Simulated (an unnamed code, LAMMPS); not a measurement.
**A ladder of settings on aqueous Li+ and HSO4-, 4.9 mol of salt per kg of water at 330 K (163 atoms)**

One fixed geometry of aqueous Li+ and HSO4-, 4.9 mol of salt per kg of water at 330 K (163 atoms) is solved on a ladder of settings. A setting counts as converged where the r.m.s. difference of forces stays under 1 % of the r.m.s. force.

Program: the unnamed code. Level of theory: Kohn-Sham DFT, PBE+D4, PAW (set soft_2), plane waves. Results are calculated unless marked as measured.

Most raw output is cut from this account.

## (1) The starting structure

The cell holds 163 atoms: 61 O, 4 S, 94 H and 4 Li. Cell: a = 11.654 Å, b = 11.654 Å, c = 11.654 Å, α = 90.0°, β = 90.0°, γ = 90.0°. 45 H2O, 4 Li+, 4 HSO4- placed at random, at 1.29 g/cm³; overlaps pushed apart, then 10 ps at 420 K with Joung-Cheatham ions (J. Phys. Chem. B 112, 9020 (2008)); MMFF94 bonds, angles, torsions, charges and radii (Halgren, J. Comput. Chem. 17, 490 (1996)) in harmonic and 12-6 forms; SPC/E water (Berendsen, Grigera and Straatsma, J. Phys. Chem. 91, 6269 (1987)). Snapshot after 20 ps at 330 K and fixed volume.

What the set-up can't give: The network of contacts between molecules at the start is that of the classical potential that made the cell, and needn't be the one that DFT or experiment would give. The concentration wasn't checked against solubility and may exceed it. The density was typed from a rule of thumb and may lie off the real one at this temperature. Only the Γ point is sampled in the main run, in a cell whose shortest periodic width is 12 Å.

## (2) How the cell was made

A classical potential makes the cell.

This step: classical MD, Joung-Cheatham ions (J. Phys. Chem. B 112, 9020 (2008)); MMFF94 bonds, angles, torsions, charges and radii (Halgren, J. Comput. Chem. 17, 490 (1996)) in harmonic and 12-6 forms; SPC/E water (Berendsen, Grigera and Straatsma, J. Phys. Chem. 91, 6269 (1987)) (LAMMPS 22 Jul 2025 - Update 4).

in.lmp reads:

```
# aqueous Li+ and HSO4-, 4.9 mol of salt per kg of water
units real
atom_style full
boundary p p p
bond_style harmonic
angle_style harmonic
dihedral_style opls
improper_style harmonic
special_bonds lj 0 0 0.5 coul 0 0 0.75
read_data data.lmp
neigh_modify delay 0 every 1 check yes one 4000
comm_modify cutoff 12.0
timestep 0.5
thermo_style custom step time temp pe press density
thermo_modify norm yes
# push overlapping molecules apart
pair_style soft 2.6
pair_coeff * * 0.0
variable a equal ramp(1,60)
fix ad all adapt 1 pair soft a * * v_a
velocity all create 420 486225 mom yes dist gaussian
fix lim all nve/limit 0.03
fix lan all langevin 420 420 50 486226 zero yes
thermo 1000
run 3000 post no
unfix ad
pair_style lj/cut/coul/long 9.0
pair_modify mix arithmetic tail yes
pair_coeff 1 1 0.0763 3.0430   # O
pair_coeff 2 2 0.2681 3.4180   # S
pair_coeff 3 3 0.0763 3.0960   # O
pair_coeff 4 4 0.0100 1.2000   # H
pair_coeff 5 5 0.1553 3.1660   # O
pair_coeff 6 6 0.0000 1.0000   # H
# [... 20 lines left out ...]
compute msd all msd com yes
thermo 5000
fix md all nvt temp 330 330 100
run 20000 post no
print "== T330: mean square displacement over the hold $(c_msd[4]:%.2f) A^2"
unfix md
uncompute msd
write_dump all custom T330.dump id type xs ys zs modify sort id
```

The run is started by

```
$ lmp -in in.lmp -log none -nocite
```

The input also reads data.lmp (atoms, bonds and types; not printed here).

## (3) Plane-wave single point

This run is the reference for what follows, at a cutoff of 420 eV.

input.yaml reads:

```yaml
crystal:
  lattice:
    - [11.65383, 0.0, 0.0]
    - [0.0, 11.65383, 0.0]
    - [0.0, 0.0, 11.65383]
  atoms:
    - { symbol: O, position: [0.70576, 0.12031, 0.86055] }
    - { symbol: S, position: [0.72851, 0.18158, 0.7486] }
    - { symbol: O, position: [0.73994, 0.08905, 0.66585] }
    - { symbol: O, position: [0.83265, 0.25214, 0.76194] }
    - { symbol: O, position: [0.62747, 0.25211, 0.73101] }
    - { symbol: H, position: [0.6602, 0.054, 0.8388] }
    - { symbol: O, position: [0.36999, 0.76725, 0.67934] }
    - { symbol: S, position: [0.30754, 0.68724, 0.76036] }
    - { symbol: O, position: [0.38766, 0.65361, 0.84579] }
    - { symbol: O, position: [0.2643, 0.59934, 0.68548] }
    - { symbol: O, position: [0.2231, 0.76139, 0.81298] }
    - { symbol: H, position: [0.29971, 0.80343, 0.6437] }
    - { symbol: O, position: [0.35667, 0.21355, 0.4478] }
    - { symbol: S, position: [0.43371, 0.29296, 0.36594] }
    - { symbol: O, position: [0.37247, 0.39886, 0.38102] }
    - { symbol: O, position: [0.41807, 0.23803, 0.25589] }
    - { symbol: O, position: [0.54722, 0.28211, 0.41159] }
    - { symbol: H, position: [0.38379, 0.23084, 0.52948] }
    - { symbol: O, position: [0.19326, 0.44425, 0.98381] }
    - { symbol: S, position: [0.17277, 0.33106, 0.05666] }
    - { symbol: O, position: [0.25168, 0.25177, 0.00975] }
    - { symbol: O, position: [0.05707, 0.30157, 0.03279] }
    - { symbol: O, position: [0.19784, 0.36782, 0.17288] }
    - { symbol: H, position: [0.15637, 0.50782, 0.01851] }
    - { symbol: O, position: [0.81945, 0.07249, 0.31458] }
    - { symbol: H, position: [0.8203, 0.1294, 0.25037] }
    - { symbol: H, position: [0.75491, 0.09071, 0.36811] }
    - { symbol: O, position: [0.64794, 0.09497, 0.46302] }
    - { symbol: H, position: [0.68853, 0.0965, 0.5386] }
    - { symbol: H, position: [0.60948, 0.17051, 0.44967] }
    - { symbol: O, position: [0.21909, 0.9268, 0.59416] }
    - { symbol: H, position: [0.27093, 0.91584, 0.52667] }
    [... 125 atom lines left out ...]
    - { symbol: H, position: [0.91276, 0.64536, 0.70824] }
    - { symbol: H, position: [0.88094, 0.56336, 0.81732] }
    - { symbol: Li, position: [0.23732, 0.45483, 0.30977] }
    - { symbol: Li, position: [0.09371, 0.85462, 0.83632] }
    - { symbol: Li, position: [0.60042, 0.40373, 0.78178] }
    - { symbol: Li, position: [0.37923, 0.21527, 0.10135] }
kpoints:
  mp_grid: { grid: [1, 1, 1] }
hamiltonian:
  xc: pbe
  dispersion: d4
scf:
  occupations: { method: fixed }
output:
  forces: true
  stress: true
  populations: true
  dos:
    method: { smearing: { sigma: 0.15 } }
    de: 0.1
    projected: { site_lists: { H: [H], Li: [Li], O: [O], S: [S] } }
  eigenvalues: true
  write_density: true
  write_potential: true
  volumetric_format: npy
  elf: true
```

The run is started by

```
$ dft run input.yaml --threads 8 --pin off --max-ram 15872MiB --backend cpu --events-out ev --progress --plain --runs-dir out
```

Wall time 10 s (8 threads of Intel Xeon Platinum 8488C (Sapphire Rapids), shared host); peak memory 2.2 GiB.

The program notes that the dispersion model switches parameters near this geometry and the exchange-correlation potential is rough where the density is thin.

The run gave:

```yaml
free_energy: -40556.1147 eV
free_energy_per_atom: -248.8105 eV/atom
scf_cycles: 9
pressure: 0.4325 GPa
r_m_s_force_component: 0.7706 eV/Å
longest_force: 4.575 eV/Å
fermi_energy: -0.7827 eV
spacing_of_highest_filled_and_lowest_empty_level: 3.885 eV
spilling_of_the_projection: 0.01295
```

The r.m.s. force component of 0.77 eV/Å and the pressure of 0.43 GPa set the scale for the differences below.

## (4) Cutoff 600 eV

A higher cutoff tests whether the basis of the reference is converged. It goes from 420 to 600 eV.

Edit input.yaml of step 3 so:

```diff
@@ -17,3 +17,3 @@
   stress: true
-  populations: true
+  populations: intrinsic
   dos:
@@ -23,5 +23,3 @@
   eigenvalues: true
-  write_density: true
-  write_potential: true
-  volumetric_format: npy
-  elf: true
+basis:
+  ecutwfc: "600 eV"
```

Run time: 14 s. Hardware: 8 threads; peak memory 3.4 GiB; 1.7 min of CPU time.

Forces differ from the reference by 7.9 meV/Å r.m.s., 1.0 % of their size, over a tolerance of 1 %; the energy by -4.4 meV/atom and the pressure by -0.054 GPa. This is the tighter run, so the reference isn't converged in this setting (nor is this run shown to be).

## (5) Support functions medium

With localised support functions most steps grow linearly with size, though the diagonalisation grows faster unless the density matrix is cut; this run measures error and cost at this size. Besides, the program derives a nominal cutoff of 464 eV for this run, against the reference's 420.

This step: Kohn-Sham DFT, PBE+D4, PAW (set soft_2), localised support functions (medium) (unnamed code).

input.yaml, the sections that differ from step 4:

```yaml
scf:
  occupations: { method: fixed }
  eigensolver: { kind: { support_functions: { accuracy: medium } } }
  max_iter: 150
output:
  forces: true
  stress: true
  populations: true
  dos:
    method: { smearing: { sigma: 0.08 } }
    de: 0.1
    projected: { site_lists: { H: [H], Li: [Li], O: [O], S: [S] } }
  eigenvalues: true
# crystal, kpoints, hamiltonian: as in step 4
# basis: removed
```

Elapsed: 76 s, on 8 threads; peak memory 3.8 GiB; 9.6 min of CPU time.

The program notes that the band table was not solved further than the SCF left it and it switched symmetry off.

Keys that differ from the reference: support_functions.accuracy = "medium" and scf.max_iter = 150.

Forces differ from the reference by 12 meV/Å r.m.s., 1.5 % of their size, over a tolerance of 1 %; the energy by -5.7 meV/atom and the pressure by -0.078 GPa. It took 76 s and 13 cycles; the reference's time can't be set against it, since the two runs asked for unlike analyses.

## (6) Functional PBE0+D4

PBE0 mixes in a quarter of exact exchange at all ranges. Besides, the parameters of the dispersion term change with the functional.

This step: Kohn-Sham DFT, PBE0+D4, PAW (set soft_2), plane waves (unnamed code).

input.yaml, the sections that differ from step 5:

```yaml
hamiltonian:
  xc: pbe0
  dispersion: d4
scf:
  occupations: { method: fixed }
output:
  forces: true
  stress: true
  populations: true
  dos:
    method: { smearing: { sigma: 0.1 } }
    de: 0.1
    projected: { site_lists: { H: [H], Li: [Li], O: [O], S: [S] } }
  eigenvalues: true
# crystal, kpoints: as in step 5
```

Elapsed: 1.9 min, on 8 threads; peak memory 5.3 GiB.

The program notes that the exchange threshold is loose for the stress and the SCF threshold is loose for the stress.

Forces differ from the reference by 388 meV/Å r.m.s., 50 % of their size; the pressure by -3.0 GPa and the gap by +2.7 eV. It took 1.9 min and 17 cycles; the reference's time can't be set against it, since the two runs asked for unlike analyses. The program warns that the dispersion model switches parameters near this geometry, so part of the change in forces and pressure may be an artefact.

## (7) Functional revPBE+D4

This functional strengthens the gradient correction of exchange, which tends to weaken binding against PBE. Besides, the parameters of the dispersion term change with the functional.

This step: Kohn-Sham DFT, revPBE+D4, PAW (set soft_2), plane waves (unnamed code).

Edit input.yaml of step 6 so:

```diff
@@ -10,3 +10,3 @@
 hamiltonian:
-  xc: pbe0
+  xc: revpbe
   dispersion: d4
```

The job ended after 9.6 s (8 threads; peak memory 2.2 GiB).

Forces differ from the reference by 64 meV/Å r.m.s., 8.3 % of their size; the pressure by +0.25 GPa and the gap by +0.22 eV. The program warns that the dispersion model switches parameters near this geometry, so part of the change in forces and pressure may be an artefact.

## (8) K-mesh 2×2×2

A denser mesh tests the sampling of the Brillouin zone.

This step: Kohn-Sham DFT, PBE+D4, PAW (set soft_2), plane waves (unnamed code).

input.yaml, the sections that differ from step 7:

```yaml
kpoints:
  mp_grid: { grid: [2, 2, 2] }
hamiltonian:
  xc: pbe
  dispersion: d4
output:
  forces: true
  stress: true
  populations: true
  dos:
    method: { smearing: { sigma: 0.08 } }
    de: 0.1
    projected: { site_lists: { H: [H], Li: [Li], O: [O], S: [S] } }
  eigenvalues: true
# crystal, scf: as in step 7
```

It took 68 s on 8 threads; peak memory 12 GiB.

The program notes that it cut back its work space to fit the memory limit.

Forces differ from the reference by 0.93 meV/Å r.m.s., 0.12 % of their size, well within a tolerance of 1 %; the energy by +0.16 meV/atom. It took 68 s and 9 cycles; the reference's time can't be set against it, since the two runs asked for unlike analyses.

## (9) Norm-conserving potentials (1240 eV)

Another set of potentials is tried, to see how much of the result hangs on them. Both sets freeze the same number of core electrons. Besides, the cutoff goes from 420 to 1240 eV.

This step: Kohn-Sham DFT, PBE+D4, norm-conserving pseudopotentials, plane waves (unnamed code).

input.yaml, the sections that differ from step 8:

```yaml
kpoints:
  mp_grid: { grid: [1, 1, 1] }
hamiltonian:
  xc: pbe
  dispersion: d4
  pseudopotentials: { kind: nc }
output:
  forces: true
  stress: true
  populations: true
  dos:
    method: { smearing: { sigma: 0.15 } }
    de: 0.1
    projected: { site_lists: { H: [H], Li: [Li], O: [O], S: [S] } }
  eigenvalues: true
# crystal, scf: as in step 8
```

It took 38 s on 8 threads; peak memory 7.9 GiB.

Forces differ from the reference by 22 meV/Å r.m.s., 2.9 % of their size; the pressure by -0.16 GPa and the gap by -0.013 eV. It took 38 s and 12 cycles; the reference's time can't be set against it, since the two runs asked for unlike analyses.

## (10) Accuracy high

The program's preset is set to high. The cutoff stays at 420 eV, so this doesn't test the plane-wave basis.

This step: Kohn-Sham DFT, PBE+D4, PAW (set soft_2), plane waves (unnamed code).

input.yaml, the sections that differ from step 9:

```yaml
hamiltonian:
  xc: pbe
  dispersion: d4
output:
  forces: true
  stress: true
  populations: true
  dos:
    method: { smearing: { sigma: 0.08 } }
    de: 0.1
    projected: { site_lists: { H: [H], Li: [Li], O: [O], S: [S] } }
  eigenvalues: true
accuracy: high
# crystal, kpoints, scf: as in step 9
```

Wall time 11 s (8 threads); peak memory 2.4 GiB; 80 s of CPU time.

Forces differ from the reference by 0.011 meV/Å r.m.s., 0.0014 % of their size, well within a tolerance of 1 %.

## (11) Functional PBEsol+D4

PBEsol restores the gradient expansion of exchange for slowly varying densities and usually gives shorter bonds in solids than PBE. Besides, the parameters of the dispersion term change with the functional.

This step: Kohn-Sham DFT, PBEsol+D4, PAW (set soft_2), plane waves (unnamed code).

input.yaml, the sections that differ from step 10:

```yaml
hamiltonian:
  xc: pbesol
  dispersion: d4
output:
  forces: true
  stress: true
  populations: true
  dos:
    method: { smearing: { sigma: 0.15 } }
    de: 0.1
    projected: { site_lists: { H: [H], Li: [Li], O: [O], S: [S] } }
  eigenvalues: true
# crystal, kpoints, scf: as in step 10
# accuracy: removed
```

Elapsed: 9.5 s, on 8 threads; peak memory 2.2 GiB.

Forces differ from the reference by 120 meV/Å r.m.s., 16 % of their size; the pressure by -0.70 GPa and the gap by -0.034 eV.

## (12) A run with a doubtful setting

A doubtful change is made on purpose, to see how the program answers.

This step: Kohn-Sham DFT, PBE+D4, PAW (set soft_2), localised support functions (low) (unnamed code).

input.yaml, the sections that differ from step 11:

```yaml
hamiltonian:
  xc: pbe
  dispersion: d4
scf:
  occupations: { method: tetrahedron }
  eigensolver: { kind: { support_functions: { accuracy: low } } }
  max_iter: 50
output:
  forces: true
# crystal, kpoints: as in step 11
```

Wall time 0.02 s (8 threads); peak memory 0.045 GiB.

The run ended with an error.

The program's message: “Error: scf.eigensolver.kind.support_functions with scf.occupations.method: tetrahedron|tetrahedron_uncorrected — tetrahedra are not implemented on support functions; set another scf.occupations.method …”

The fault in the input: tetrahedra on support functions (support_functions.accuracy = "low" and scf.occupations.method = "tetrahedron"). The fix is to go back to the occupations of the reference.

## (13) The ladder side by side

Each row is set against the plane-wave reference (Kohn-Sham DFT, PBE+D4, PAW (set soft_2), plane waves; r.m.s. force component 0.771 eV/Å). Energies are set beside the reference only for runs with its functional, potentials and electron count. The program adds a Pulay correction for the finite basis to its stress, so pressure follows the cutoff otherwise than in a code without one. Times are for 8 threads of Intel Xeon Platinum 8488C (Sapphire Rapids), shared host. The reference's time includes ELF and grids, which some other runs skip.

```
                                 run  Δ force, r.m.s. (meV/Å)  share of r.m.s. force (%)  Δ energy (meV/atom)  Δ pressure (GPa)  Δ gap (eV)  cycles     time  host memory (GiB)
                           reference                        -                          -                    -                 -           -       9     10 s                2.2
                       cutoff 600 eV                     7.93                       1.03                -4.42           -0.0539      7.0e-4       9     14 s                3.4
            support functions medium                     11.8                       1.53                -5.67            -0.078     -1.0e-4      13     76 s                3.8
                functional PBE0+D4 ‡                      388                       50.4                    -             -3.04        2.65      17  1.9 min                5.3
              functional revPBE+D4 ‡                     64.0                       8.31                    -             0.251       0.225       9    9.6 s                2.2
                        k-mesh 2×2×2                    0.927                      0.120                0.159           -0.0047      0.0012       9     68 s                 12
norm-conserving potentials (1240 eV)                     22.3                       2.89                    -            -0.162     -0.0132      12     38 s                7.9
                       accuracy high                    0.011                     0.0014                    0                 0           0      12     11 s                2.4
                functional PBEsol+D4                      120                       15.6                    -            -0.697     -0.0342      10    9.5 s                2.2
```

‡ The program warns that the dispersion model switches parameters near this geometry, so part of these differences may be an artefact.

(Continued in part 2 of 2.)

[Logs are printed without paths, hosts, clocks, repeated set-up lines and the standing remarks that a program may print on its own settings, such as how far it seeks lower states.]

[Hosts, paths, dates, database ids (printed as entryN), source tags and the programs' standing remarks are cut or masked in the printed files.]

[The MMFF94 radii named for the starting cell were scaled by 0.96; in molecules described by MMFF94, hydrogen bound to N, O or S took a small fixed 12-6 site in their place.]
